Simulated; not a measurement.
# Optical response of a layer of WSeS (model structure), part 2 of 2

Wanted: the polarisability per area and the absorbance of a WSeS (model structure) sheet. The cell was made here by substitution or stacking, whether or not such a phase is known.

DFT, PBE, plane-wave PAW, default files, scalar-relativistic, independent-particle optical response without local fields.

So far. Step 3 (Ground state and bands): There is a gap, 1.70 eV on the path, so no carriers' term is needed. The cell is left with forces up to 0.01 eV/Å after its relaxation.

**4. Spectrum**

The spectrum is a sum over vertical transitions between filled and empty bands at the fixed density, so many empty bands are needed.

This step: DFT, PBE, plane-wave PAW, default files, scalar-relativistic, independent-particle optical response without local fields.

Contents of input.yaml:

```yaml
crystal:
  lattice:
    - [3.2522701324, 0.0, 0.0]
    - [1.6261350662, 2.8165485546, 0.0]
    - [0.0, 0.0, 30.2879174815]
  atoms:
    - { symbol: W, position: [0.3333333333, 0.3333333333, 0.3136624717] }
    - { symbol: Se, position: [0.0, 0.0, 0.3702151274] }
    - { symbol: S, position: [0.0, 0.0, 0.2629043999] }
  periodic: [true, true, false]
kpoints:
  mp_grid: { grid: [9, 9, 1] }
scf:
  occupations: { method: fixed }
hamiltonian:
  xc: pbe
  pseudopotentials: { kind: paw }
output:
  optics:
    e_range: [0, 15]
    de: 0.05
    sigma: 0.1
    nscf_kmesh: { grid: [18, 18, 1] }
    bands: { spectra_wanted_up_to: 15 }
```

On the command line:

```sh
dft run input.yaml --threads 4 --pin off --max-ram 8192MiB --backend cpu --events-out ev --progress --plain --runs-dir out
```

Numbers of over 12 decimals in the logs are rounded to 6 here.

Log:

```text
[...]
Crystal: 3 atoms, lattice volume = 277.443 Å³
Basis set: ecut = 420 eV, 5525 PW (Γ)
Bands: 22, of which v1, the nominal top of the filled ones, is band 18 counted from 1 (17 counted from 0)
Symmetry: 6 space group operations
[...]
k-points: 12 of 81 (time reversal used)
[...]
SCF iter   1: F=—  HF=-16758.018458 eV  |F-HF|=—  |Δ(HF+E_count)|=         —  Δρ=2.67e-3  dr2=1.08e-1  ethr=1.77e-3  ⟨swp⟩=7.2  Hψ=1428  notcnv=0  defer=22
[...]
SCF iter  12: F=-16758.018215 eV  HF=-16758.018215 eV  |F-HF|=7.28e-12  |Δ(HF+E_count)|=  3.64e-11  Δρ=1.44e-8  dr2=1.73e-12  ethr=1.00e-12  ⟨swp⟩=11.8  Hψ=1382  notcnv=0
SCF 1 converged in 12 iterations: F = -16758.018215 eV  dr2 = 1.73e-12
[...]
output.optics: what the bands over the 69 summed would add to eps1, eps2 and the energy-loss function is held between a lower and an upper bound (7 Lanczos steps). eps1, eps2 and their loss function (loss_summed_bands) are given on every row as the summed bands alone make them. Along an axis, on a row where the two bounds hold the loss function to about 1 % of the greater of itself and 0.5 % of |1/eps|, its cell (loss_completed) is given, with the completed eps1 and eps2 that it is formed of (a cell that is left empty reads nan in the table and null in the record). The two bounds hold it so along every axis on all 301 rows up to 15.000 eV. [rest of the remark cut]
SCF converged after 12 iterations
Free energy (F): -16758.018215 eV
[...]
Internal energy: -16758.018215 eV  (E = F + TS)
E sigma→0 (E₀):  -16758.018215 eV
Fermi energy:    -5.423929 eV
[...]
--- Band table (eV; the first three rows and the last of 12) ---
  k-point 0: bands = [... 14 lower, -7.6266, -6.6946, -6.6946, -5.4841, -2.5207, -2.5207, -2.2859, -2.2859]
  k-point 1: bands = [... 14 lower, -7.9369, -6.9370, -6.7235, -5.5790, -2.9065, -2.6800, -2.5275, -2.1570]
  k-point 2: bands = [... 14 lower, -7.9294, -7.1055, -7.0228, -6.0567, -3.3717, -2.8732, -2.4985, -1.5514]
  k-point 11: bands = [... 14 lower, -9.2027, -8.6565, -7.7325, -5.4239, -3.7264, -2.3214, -1.6783, -0.2467]
```

Wall time 42 s (4 threads of AMD EPYC 7R13 (Zen 3), shared host); peak memory 1.5 GiB; 2.7 min of CPU time.

Numbers from this step:

```
static polarisability along x                         : 7.147 Å
onset (0.5 % absorbance, or the direct gap if higher) : 1.698 eV
strongest absorbance peak                             : 4.019 eV
peak absorbance                                       : 20.61 %
least direct gap on the mesh                          : 1.698 eV
bands summed                                          : 69
spectra valid up to                                   : 21.86 eV
program's estimate of the k-sum error in Im epsilon   : 0.11 %
electrons in the f-sum                                : 22.38
```

The absorbance of the free sheet, E ∥ x or y has structure finer than the step of the table below, so its rows give means over 0.5 eV, whole bins alone (the curve runs from 0 to 15 eV). Peaks (eV: height): 3.05: 20.4, 4.00: 20.6, 5.35: 17.9, 6.40: 18.9, 7.05: 18.1, 8.20: 11.2, 10.90: 14.9.

Absorbance of the free sheet, E ∥ x or y against photon energy; means over each step:

```csv
photon energy (eV),"absorbance of the free sheet, E ∥ x or y (%)"
1.0,0
1.5,0.555
2.0,4.24
2.5,11.8
3.0,17.3
3.5,14.8
4.0,18.5
4.5,16.5
5.0,13.8
5.5,16.6
6.0,15.0
6.5,16.3
7.0,14.9
7.5,8.64
8.0,10.5
8.5,9.12
9.0,9.97
9.5,11.5
10.0,12.2
10.5,13.2
11.0,13.8
11.5,11.7
12.0,10.5
12.5,10.8
13.0,9.41
13.5,7.84
14.0,7.86
14.5,7.33
```

The Im polarisability per area, E ∥ x or y has structure finer than the step of the table below, so its rows give means over 0.5 eV, whole bins alone (the curve runs from 0 to 15 eV). Peaks (eV: height): 2.60: 12.8, 3.05: 13.4, 4.00: 10.3, 5.35: 6.47, 6.40: 5.79.

Im polarisability per area, E ∥ x or y against photon energy; means over each step:

```csv
photon energy (eV),"Im polarisability per area, E ∥ x or y (Å)"
1.0,0
1.5,0.528
2.0,3.51
2.5,8.58
3.0,11.1
3.5,7.93
4.0,9.03
4.5,6.99
5.0,5.06
5.5,5.76
6.0,4.66
6.5,4.79
7.0,3.98
7.5,1.99
8.0,2.31
8.5,1.87
9.0,1.94
9.5,2.16
10.0,2.20
10.5,2.28
11.0,2.32
11.5,1.82
12.0,1.54
12.5,1.54
13.0,1.27
13.5,0.995
14.0,0.961
14.5,0.862
```

Table of Re polarisability per area, E ∥ x or y by photon energy:

```csv
photon energy (eV),"Re polarisability per area, E ∥ x or y (Å)"
0.0,7.15
0.5,7.32
1.0,7.93
1.5,9.83
2.0,9.87
2.5,15.2
3.0,6.79
3.5,1.37
4.0,1.95
4.5,-0.930
5.0,0.405
5.5,-1.03
6.0,-1.27
6.5,-2.28
7.0,-1.65
7.5,-1.37
8.0,-1.04
8.5,-1.20
9.0,-0.456
9.5,-0.673
10.0,-0.781
10.5,-0.729
11.0,-1.47
11.5,-1.36
12.0,-1.38
12.5,-1.12
13.0,-1.60
13.5,-1.32
14.0,-1.09
14.5,-1.32
15.0,-1.19
```

**5. Static response with local fields**

A static field by perturbation theory: the induced potential is included, and the Born charges come with it.

This step: DFT, PBE, plane-wave PAW, default files, scalar-relativistic, static field response by perturbation theory with local fields.

Edit input.yaml of step 4 so:

```diff
@@ -17,8 +17,2 @@
   pseudopotentials: { kind: paw }
-output:
-  optics:
-    e_range: [0, 15]
-    de: 0.05
-    sigma: 0.1
-    nscf_kmesh: { grid: [18, 18, 1] }
-    bands: { spectra_wanted_up_to: 15 }
+dielectric: {}
```

Log:

```text
[...]
Crystal: 3 atoms, lattice volume = 277.443 Å³
Basis set: ecut = 420 eV, 5525 PW (Γ), exchange–correlation on 48×48×432 points (8 copies of the dense FFT grid, shifted against one another)
Bands: 22, of which v1, the nominal top of the filled ones, is band 18 counted from 1 (17 counted from 0)
Symmetry: 6 space group operations
k-points: 25 of 81 (irreducible under 2 space group operations, time reversal used)
[...]
SCF iter   1: F=—  HF=-16758.017484 eV  |F-HF|=—  |Δ(HF+E_count)|=         —  Δρ=2.66e-3  dr2=1.08e-1  ethr=1.77e-3  ⟨swp⟩=7.2  Hψ=2966  notcnv=0  defer=46
[...]
SCF iter  11: F=-16758.018209 eV  HF=-16758.018209 eV  |F-HF|=2.47e-10  |Δ(HF+E_count)|=   2.46e-9  Δρ=1.07e-7  dr2=8.35e-11  ethr=1.00e-12  ⟨swp⟩=12.6  Hψ=3279  notcnv=0
SCF 1 converged in 11 iterations: F = -16758.018209 eV  dr2 = 8.35e-11
[...]
DFPT response loops at Γ: preconditioner auto → none (the input reference at scf.mixing.eps_inf says where Resta's filter doesn't serve); β = 0.50; Broyden in place of MSR1
── the response to a field inside a basis, on 12×12×1 k-points: an SCF that follows is theirs, and a resumed run solves both again ──
Bands: 19, of which v1, the nominal top of the filled ones, is band 18 counted from 1 (17 counted from 0)
k-points: 42
[...]
Eigensolver: Dense (42 Hₖ)
SCF iter   1: F=—  HF=-16758.008487 eV  |F-HF|=—  |Δ(HF+E_count)|=         —  Δρ=8.96e-5  dr2=4.97e-6  ethr=1.00e-1
[...]
SCF iter   4: F=-16758.008493 eV  HF=-16758.008493 eV  |F-HF|=3.92e-8  |Δ(HF+E_count)|=   1.33e-7  Δρ=2.48e-6  dr2=5.56e-8  ethr=3.27e-9
SCF 1 converged in 4 iterations: F = -16758.008493 eV  dr2 = 5.56e-8
[...]
SCF converged after 11 iterations
Free energy (F): -16758.018209 eV
[...]
Internal energy: -16758.018209 eV  (E = F + TS)
E sigma→0 (E₀):  -16758.018209 eV
Fermi energy:    -5.424086 eV
[...]
--- Band table (eV; the first three rows and the last of 25) ---
  k-point 0: bands = [... 14 lower, -7.6267, -6.6947, -6.6947, -5.4843, -2.5209, -2.5209, -2.2861, -2.2861]
  k-point 1: bands = [... 14 lower, -7.9370, -6.9371, -6.7237, -5.5792, -2.9067, -2.6801, -2.5277, -2.1571]
  k-point 2: bands = [... 14 lower, -7.9296, -7.1057, -7.0230, -6.0569, -3.3719, -2.8733, -2.4987, -1.5515]
  k-point 24: bands = [... 14 lower, -8.8167, -8.6738, -7.5208, -5.7490, -3.2792, -2.2428, -1.9972, -0.6359]
--- Dielectric response (ions clamped): 3 representative field directions + reference, inside a basis on a mesh of 144 k-points (Σ response iterations 21) ---
  ε∞ (high-frequency dielectric tensor):
        3.831529     0.000000     0.000000
        0.000000     3.831529     0.000000
        0.000000     0.000000     1.176134
  α∞ (the layer's polarisability for a field applied outside it; Å, Gaussian; ε∞ is over the cell's 30.288 Å):
        6.824653     0.000000     0.000000
        0.000000     6.824653     0.000000
        0.000000     0.000000     0.424523
  Born effective charges Z* (e; rows j = field, columns β = displacement):
    site 0:
        -0.84741   -0.00000   -0.00000
        -0.00000   -0.84741   -0.00000
        -0.00000   -0.00000   -0.05925
    site 1:
         0.69290    0.00000    0.00000
         0.00000    0.69290    0.00000
         0.00000    0.00000    0.03748
    site 2:
         0.15451   -0.00000   -0.00000
         0.00000    0.15451   -0.00000
        -0.00000   -0.00000    0.02177
  Z* charge neutrality: 6.230e-4 e pre-enforcement
  solved inside a basis spanned on kpoints, on 12×12×1 k-points transformed towards the longest dipole: ε∞ is read to err by 1.0e-2, Z* by 1.7e-2 e (field_mesh: kpoints solves on kpoints); Z* is corrected for what the basis lacks
```

Run time: 31 s. Hardware: 4 threads; peak memory 1.3 GiB; 1.9 min of CPU time.

Numbers from this step:

| Property | Result |
| --- | --- |
| static polarisability along x | 6.825 Å |

Polarisability per area with local fields (Å):

```
6.82 0.00 0.00
0.00 6.82 0.00
0.00 0.00 0.42
```

Diagonal elements. Born, by row:

```csv
atom,Z*xx (e),Z*yy (e),Z*zz (e)
W1,-0.847,-0.847,-0.059
Se2,0.693,0.693,0.037
S3,0.155,0.155,0.022
```

The principal values of the polarisability per area with local fields are 0.42, 6.82 and 6.82 Å.

**6. Results**

* gap on the path: 1.70 eV
* least direct gap on the path: 1.70 eV
* static polarisability along x: 7.15 Å
* onset (0.5 % absorbance, or the direct gap if higher): 1.70 eV
* strongest absorbance peak: 4.02 eV
* peak absorbance: 20.6 %
* static polarisability along x (static response with local fields): 6.82 Å

What this shows: At this level (PBE, independent particles) the WSeS sheet has a static in-plane polarisability of 7.15 Å (6.82 Å with local fields) and absorbs 4.4 % of green light at normal incidence. The gap on the path is direct, 1.70 eV. Lines 0.1 eV wide carry a tail of absorption under the direct gap, past the threshold already at 1.61 eV. In the base run the highest peak of the absorbance is 20.6 % of normally incident light, at 4.02 eV (E ∥ x, up to 15 eV). With local fields and the functional's kernel the static response is 6.82 against 7.15 for independent particles (-5 %). In the base spectrum excitons and phonon-assisted transitions are missing, and so are local fields; PBE gaps are as a rule too small, which pulls the onset down and the polarisability up. In the base run ε includes the program's bounded estimate of what the bands above those summed add. Spin-orbit coupling is left out although heavy atoms are present. In the base run the cell is 30.3 Å high, and the in-plane polarisability is (ε − 1) times that height over 4π; a run in another cell uses its own height.

[Logs are printed without paths, hosts, clocks, repeated set-up lines and the standing remarks that a program may print on its own settings, such as how far it seeks lower states.]

[Hosts, paths, dates, database ids (printed as entryN), source tags and the programs' standing remarks are cut or masked in the printed files.]
